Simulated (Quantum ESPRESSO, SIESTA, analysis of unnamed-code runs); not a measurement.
# CaF2 (Fm-3m):Ca_i (8-fold void), a ladder of methods on one cell (SIESTA)

Question: at which Fermi levels does Ca_i (8-fold void) in CaF2 (Fm-3m) change its charge, and how much of the answer depends on the k-points? The model is a cell of 81 host atoms with 1 Ca put in.

Calculated with SIESTA 5.4.2; SIESTA numerical-orbital DFT, PBEsol, DZP basis, PseudoDojo 0.4.1 potentials converted to PSML; charged supercells in a uniform background, point-charge correction with alignment at far sites.

This is a report of a sequence of runs, with most program output left out.

## Step 1: Set-up

The cell holds 82 atoms: 28 Ca and 54 F. Cell: a = 11.690 Å, b = 11.690 Å, c = 11.690 Å, α = 60.0°, β = 60.0°, γ = 60.0°. It derives from CaF2 (space group Fm-3m). Nearest the centre at fractional (0.167, 0.167, 0.833): Ca82 at 0.00 Å, F18 at 2.39 Å, F36 at 2.39 Å, F5 at 2.39 Å, F3 at 2.39 Å, F62 at 2.39 Å, F26 at 2.39 Å, F8 at 2.39 Å.

Coordinates:

Known beforehand: the electronic dielectric constant, 2.32, and the static one, 8.09, from a response run on this crystal (DFPT, PBEsol, Quantum ESPRESSO) at that run's own cell.

The cell's shortest repeat is 11.7 Å.

The primitive cell was relaxed at this level beforehand, to 41.83 Å³.

The defect-free supercell was relaxed beforehand, from displaced atoms: they ended at most 0.01 Å from the sites they started about, so the symmetric structure holds.

## Step 2: Band edges

Levels are counted from the valence top, which comes from the unit cell, dense mesh; the energy of the host comes from the defect-free supercell at the defects' own k-points, so that the host's part of the sampling error cancels.

host.fdf reads:

```
SystemName                      CaF2
SystemLabel                     host
NumberOfSpecies                 2
NumberOfAtoms                   3
%block ChemicalSpeciesLabel
  1   20 Ca
  2    9 F
%endblock ChemicalSpeciesLabel
LatticeConstant                 1.0 Ang
%block LatticeVectors
     0.000158000     2.755377000     2.755377000
     2.755377000     0.000158000     2.755377000
     2.755377000     2.755377000     0.000158000
%endblock LatticeVectors
AtomicCoordinatesFormat         Fractional
%block AtomicCoordinatesAndAtomicSpecies
     0.000000000     0.000000000     0.000000000  1
     0.750001270     0.750001270     0.750001270  2
     0.249998730     0.249998730     0.249998730  2
%endblock AtomicCoordinatesAndAtomicSpecies
%block kgrid.MonkhorstPack
   10   0   0  0.00
    0  10   0  0.00
    0   0  10  0.00
%endblock kgrid.MonkhorstPack
XC.Functional                   GGA
XC.Authors                      PBEsol
PAO.BasisSize                   DZP
PAO.EnergyShift                 0.005 Ry
Mesh.Cutoff                     300 Ry
OccupationFunction              FD
ElectronicTemperature           0.01 eV
MaxSCFIterations                150
SCF.MustConverge                true
SCF.Mixer.Method                Pulay
SCF.Mixer.Weight                0.2
SCF.Mixer.History               10
SCF.DM.Tolerance                1.0e-4
SCF.H.Tolerance                 1.0e-3 eV
WriteForces                     true
Charge.Mulliken                 end
```

Run with:

```bash
$ OMP_NUM_THREADS=1 siesta host.fdf > host.out
```

The job ended after 27 s (1 MPI rank of Intel Xeon Platinum 8259CL at 2.50GHz (Skylake/Cascade Lake), shared host; peak memory 0.2 GiB).

The gap at this level is 6.52 eV.

Test of the sampling: at one point at (¼, ¼, ¼) the host's energy lies 1 meV an atom below its value on the primitive cell's dense mesh, close enough for the relaxations.

## Step 3: Relaxing each charge state

Each state starts from the atoms near the defect displaced at random, so that no symmetry of the ideal site is imposed. An odd electron count needs spin polarisation, and the total moment is held fixed to keep the state apart from its neighbours in spin. Charge +1 is shown in full.

defect.fdf reads:

```
SystemName                      Ca14F27
SystemLabel                     defect
NumberOfSpecies                 2
NumberOfAtoms                   82
%block ChemicalSpeciesLabel
  1   20 Ca
  2    9 F
%endblock ChemicalSpeciesLabel
LatticeConstant                 1.0 Ang
%block LatticeVectors
     0.000474000     8.266131000     8.266131000
     8.266131000     0.000474000     8.266131000
     8.266131000     8.266131000     0.000474000
%endblock LatticeVectors
AtomicCoordinatesFormat         Fractional
%block AtomicCoordinatesAndAtomicSpecies
    -0.000520526     0.003442621    -0.004639045  1
     0.250000423     0.250000423     0.250000423  2
     0.081118992     0.080903172     0.082916196  2
     0.000000000     0.000000000     0.333333333  1
     0.250376589     0.245198204     0.586887298  2
     0.083332910     0.083332910     0.416666243  2
     0.000000000     0.000000000     0.666666667  1
     0.247467461     0.255083310     0.914654170  2
     0.087844494     0.079326460     0.749917697  2
     0.001785828     0.337190507    -0.001681408  1
     0.250000423     0.583333757     0.250000423  2
     0.083332910     0.416666243     0.083332910  2
     0.000000000     0.333333333     0.333333333  1
     0.250000423     0.583333757     0.583333757  2
     0.083332910     0.416666243     0.416666243  2
    -0.002481481     0.334913442     0.663407418  1
     0.250000423     0.583333757     0.916667090  2
     0.086552206     0.412318233     0.748735745  2
     0.000000000     0.666666667     0.000000000  1
     0.250000423     0.916667090     0.250000423  2
     0.083332910     0.749999577     0.083332910  2
     0.000000000     0.666666667     0.333333333  1
     0.250000423     0.916667090     0.583333757  2
     0.083332910     0.749999577     0.416666243  2
     0.000000000     0.666666667     0.666666667  1
     0.246613906     0.914741983     0.921234784  2
     0.083332910     0.749999577     0.749999577  2
     0.335153319     0.003303939    -0.004710942  1
     0.583333757     0.250000423     0.250000423  2
     0.416666243     0.083332910     0.083332910  2
     0.333333333     0.000000000     0.333333333  1
     0.583333757     0.250000423     0.583333757  2
     0.416666243     0.083332910     0.416666243  2
     0.336195449    -0.004113065     0.669605129  1
     0.583333757     0.250000423     0.916667090  2
     0.412134280     0.083023450     0.753875891  2
     0.333333333     0.333333333     0.000000000  1
     0.583333757     0.583333757     0.250000423  2
     0.416666243     0.416666243     0.083332910  2
     0.333333333     0.333333333     0.333333333  1
     0.583333757     0.583333757     0.583333757  2
     0.416666243     0.416666243     0.416666243  2
     0.336228447     0.329639933     0.664396704  1
     0.583333757     0.583333757     0.916667090  2
     0.416666243     0.416666243     0.749999577  2
     0.333333333     0.666666667     0.000000000  1
     0.583333757     0.916667090     0.250000423  2
     0.416666243     0.749999577     0.083332910  2
     0.333333333     0.666666667     0.333333333  1
     0.583333757     0.916667090     0.583333757  2
     0.416666243     0.749999577     0.416666243  2
     0.333333333     0.666666667     0.666666667  1
     0.583333757     0.916667090     0.916667090  2
     0.416666243     0.749999577     0.749999577  2
     0.666666667     0.000000000     0.000000000  1
     0.916667090     0.250000423     0.250000423  2
     0.749999577     0.083332910     0.083332910  2
     0.666666667     0.000000000     0.333333333  1
     0.916667090     0.250000423     0.583333757  2
     0.749999577     0.083332910     0.416666243  2
     0.666666667     0.000000000     0.666666667  1
     0.921617715     0.247147945     0.914683809  2
     0.749999577     0.083332910     0.749999577  2
     0.666666667     0.333333333     0.000000000  1
     0.916667090     0.583333757     0.250000423  2
     0.749999577     0.416666243     0.083332910  2
     0.666666667     0.333333333     0.333333333  1
     0.916667090     0.583333757     0.583333757  2
     0.749999577     0.416666243     0.416666243  2
     0.666666667     0.333333333     0.666666667  1
     0.916667090     0.583333757     0.916667090  2
     0.749999577     0.416666243     0.749999577  2
     0.666666667     0.666666667     0.000000000  1
     0.916667090     0.916667090     0.250000423  2
     0.749999577     0.749999577     0.083332910  2
     0.666666667     0.666666667     0.333333333  1
     0.916667090     0.916667090     0.583333757  2
     0.749999577     0.749999577     0.416666243  2
     0.666666667     0.666666667     0.666666667  1
     0.916667090     0.916667090     0.916667090  2
     0.749999577     0.749999577     0.749999577  2
     0.170953614     0.162638112     0.834191919  1
%endblock AtomicCoordinatesAndAtomicSpecies
%block kgrid.MonkhorstPack
    1   0   0  0.25
    0   1   0  0.25
    0   0   1  0.25
%endblock kgrid.MonkhorstPack
XC.Functional                   GGA
XC.Authors                      PBEsol
PAO.BasisSize                   DZP
PAO.EnergyShift                 0.005 Ry
Mesh.Cutoff                     300 Ry
NetCharge                       1.0
Spin                            polarized
%block DM.InitSpin
     3   0.200
     5   0.200
    18   0.200
    36   0.200
    82   0.200
%endblock DM.InitSpin
Spin.Fix                        true
Spin.Total                      1.0
OccupationFunction              FD
ElectronicTemperature           0.01 eV
MaxSCFIterations                150
SCF.MustConverge                true
SCF.Mixer.Method                Pulay
SCF.Mixer.Weight                0.1
SCF.Mixer.History               10
SCF.DM.Tolerance                3.0e-4
SCF.H.Tolerance                 3.0e-3 eV
WriteForces                     true
Charge.Mulliken                 end
SaveRho                         true
SaveElectrostaticPotential      true
Charge.Hirshfeld                end
Charge.Voronoi                  end
MD.TypeOfRun                    Broyden
MD.Steps                        90
MD.MaxForceTol                  0.04 eV/Ang
MD.MaxDispl                     0.15 Ang
WriteCoorStep                   true
AtomCoorFormatOut               Fractional
```

Run with:

```bash
$ OMP_NUM_THREADS=1 siesta defect.fdf > defect.out
```

It took 46 min on 1 MPI rank; peak memory 0.91 GiB.

The steps and moves of this run count from the displaced start.

Relaxation path:

```csv
step,energy less that of the first step (eV),largest force (eV/Å)
0,0.0000,5.2964
1,-2.4515,3.0104
2,-3.8978,0.4196
3,-3.9772,0.2874
4,-4.0637,0.1163
5,-4.0729,0.0763
6,-4.0780,0.0596
7,-4.0811,0.0244
```

The atoms that moved most (Å):

```csv
atom,dx,dy,dz,length
Ca1,0.007,0.040,-0.291,0.294
Ca28,0.012,0.288,-0.042,0.291
Ca43,0.043,-0.006,0.265,0.268
Ca34,-0.258,-0.042,0.005,0.262
Ca10,0.240,-0.001,-0.042,0.244
Ca16,0.009,-0.213,0.006,0.213
F8,-0.085,-0.029,-0.084,0.123
F26,0.039,-0.064,0.096,0.122
```

Neighbours of Ca82 at the end:

```csv
atom,distance (Å)
F3,2.279
F62,2.279
F26,2.280
F36,2.281
F9,2.281
F5,2.282
F8,2.283
F18,2.284
```

Energies on the run's own zero. States near gap, by row:

```csv
spin,k,band,energy (eV),filled by count
up,0,325,-9.808,1
up,0,326,-9.773,1
up,0,327,-9.765,1
up,0,328,-9.764,1
up,0,329,-3.21,1
up,0,330,-1.925,0
up,0,331,-1.31,0
up,0,332,-1.308,0
up,0,333,-1.133,0
down,0,324,-9.805,1
down,0,325,-9.805,1
down,0,326,-9.77,1
down,0,327,-9.762,1
down,0,328,-9.761,1
down,0,329,-3.14,0
down,0,330,-1.855,0
down,0,331,-1.232,0
down,0,332,-1.23,0
```

Spin density in the ac plane at fractional y = 0.167, through the centre, with atoms of Ca within 0.45 Å of it.

Ten even steps from '0' (0.01 × 1e-3 e/Å³) to '9' (2.87 × 1e-3 e/Å³), each cell a mean:
```
444345420134543332100123334543102
244223430013566544200013455664100
232044223223577665421113456676531
443197823445677765543223455667764
434228951443467766553222345567765
211331111431124676654210124556765
300134434542002465544310002344555
432234422344322454322221001222234
455555420024555554200122222221001
246677641003677765310013333332000
235677765323577776531113333333211
234566676544567766654323333333332
223455666543346666654322233333332
001234555431013455554210123333332
100023344431001344443210002333332
210012221222101233212221012222122
233222210012222232100122223321001
234444320001233333200013444542100
245655542111233333321123455665321
456666554322233333333223456666654
445677665432223333333222456677765
212467776531012333333210135677765
200146666541000233333210013566765
420135543443211222112221012454445
```
Columns run along a (11.7 Å), rows up along c (11.7 Å). Atoms in or near the plane, at fractional coordinates: Ca at (0.17, 0.83).

Valence density in the ac plane at fractional y = 0.167, through the centre, with atoms of Ca within 0.45 Å of it. It is the smooth field of the valence electrons, not physical close to the nuclei.

Values in e/Å³, 13 rows by 16 columns, each cell a mean:
```
0.2 0.2 0.2 0.3 0.6 0.2 0.1 0.1 0.1 0.5 0.4 0.1 0.1 0.1 0.3 0.6
0.2 1.1 3.2 1.3 0.3 0.2 0.0 0.0 0.0 0.1 0.2 0.1 0.0 0.0 0.1 0.3
0.2 0.4 2.5 3.1 0.3 0.2 0.1 0.0 0.0 0.0 0.1 0.2 0.1 0.0 0.0 0.1
0.4 0.5 0.2 0.4 0.2 0.4 0.6 0.1 0.1 0.1 0.2 0.5 0.3 0.1 0.1 0.1
0.1 0.2 0.1 0.3 0.6 0.2 0.2 0.1 0.1 0.4 0.3 0.1 0.2 0.1 0.3 0.4
0.2 0.0 0.0 0.1 0.4 0.2 0.0 0.0 0.0 0.3 0.4 0.1 0.0 0.0 0.2 0.4
0.1 0.0 0.0 0.0 0.1 0.1 0.1 0.0 0.0 0.0 0.1 0.1 0.0 0.0 0.0 0.1
0.4 0.3 0.1 0.0 0.1 0.3 0.5 0.1 0.0 0.0 0.2 0.5 0.2 0.0 0.0 0.1
0.2 0.3 0.1 0.2 0.3 0.2 0.3 0.2 0.1 0.3 0.2 0.3 0.3 0.1 0.3 0.2
0.2 0.0 0.0 0.1 0.5 0.3 0.1 0.0 0.1 0.4 0.4 0.1 0.0 0.0 0.3 0.5
0.1 0.0 0.0 0.0 0.1 0.1 0.0 0.0 0.0 0.1 0.1 0.1 0.0 0.0 0.0 0.1
0.3 0.2 0.0 0.0 0.1 0.3 0.3 0.1 0.0 0.0 0.2 0.4 0.1 0.0 0.0 0.1
0.4 0.6 0.2 0.1 0.1 0.2 0.5 0.2 0.1 0.1 0.1 0.5 0.3 0.1 0.1 0.1
```
Columns run along a (11.7 Å), rows up along c (11.7 Å). Atoms in or near the plane, at fractional coordinates: Ca at (0.17, 0.83).

The states that were run, at one point at (¼, ¼, ¼), on 1 MPI rank of Intel Xeon Platinum 8259CL at 2.50GHz (Skylake/Cascade Lake), shared host:

```csv
charge,moment (μB),outcome,structures computed,largest displacement of a host atom from its site (Å),lowest empty less highest filled level (eV),time
+2,0,converged,7,0.26,6.64,29 min
0,0,converged,8,0.27,1.28,33 min
+1,1,converged,8,0.27,0.07,46 min
−1,1,converged,8,0.27,0.09,50 min
```

Against the host's sites the lattice moves most at charge −1 (0.27 Å); the smallest move among the states is 0.26 Å.

[end of part 1 of 2]

[Logs are printed without paths, hosts, clocks, repeated set-up lines and the standing remarks that a program may print on its own settings, such as how far it seeks lower states.]

[Hosts, paths, dates, database ids (printed as entryN), source tags and the programs' standing remarks are cut or masked in the printed files.]

[For some hosts the program warned that the k-mesh of the response run may be too coarse for force constants and the static dielectric constant; such warnings are not shown here.]

[Charge tables in the logs are Mulliken or Hirshfeld populations, whose sizes and signs can differ; where basis functions stand at a vacancy, SIESTA counts their charge against the missing atom's valence.]

[In relaxation paths of CP2K, step 0 can be the structure after the first move, since the trajectory file begins there, and the last row can be the final structure solved once more.]

[This study's Quantum ESPRESSO runs used version 7.5.]
